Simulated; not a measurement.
# Direct or indirect: MoSe2 sheet (P-6m2)

```
CELL_PARAMETERS angstrom
3.31990 0.00000 0.00000
1.65995 2.87511 0.00000
0.00000 0.00000 18.34000
ATOMIC_POSITIONS crystal
Mo 0.66667 0.66667 0.50000
Se 0.00000 0.00000 0.40900
Se 0.00000 0.00000 0.59100
```

Method: PBE, independent particles, without spin-orbit coupling, line width 0.2 eV (Gaussian). The band structure gives a fundamental gap of 1.45 eV. The spectrum of vertical transitions near the edge:

```csv
E (eV),"absorbance (%), E ∥ xy"
0.96,0.00
1.08,0.02
1.20,0.16
1.32,0.80
1.44,2.12
1.56,3.54
1.68,4.37
1.80,4.81
1.92,5.46
2.04,7.09
2.16,10.90
2.28,16.33
2.40,19.83
2.52,18.66
2.64,15.12
```

(1) Is the gap direct or indirect, and about where do vertical transitions set in?

## Answers

(1) Direct: the band path has its least direct gap at the fundamental one, 1.45 eV, and the curves rise from there. Lines are broadened by 0.2 eV, which spreads the edge.

Note: cells built here by substitution need not match a known phase.

Measured cost of the runs behind these results (PBE, MoSe2, 3 atoms, k-mesh 8×8×1, cutoff 420 eV), all on 4 threads of Intel Xeon 6975P-C (Granite Rapids), shared host:

| run | dense mesh | wall time |
| --- | --- | --- |
| cell relaxation | – | 7.3 s |
| SCF and bands | – | 2.4 s |
| SCF and optical response | 21×21×1 | 20 s |

[Logs are printed without paths, hosts, clocks, repeated set-up lines and the standing remarks that a program may print on its own settings, such as how far it seeks lower states.]
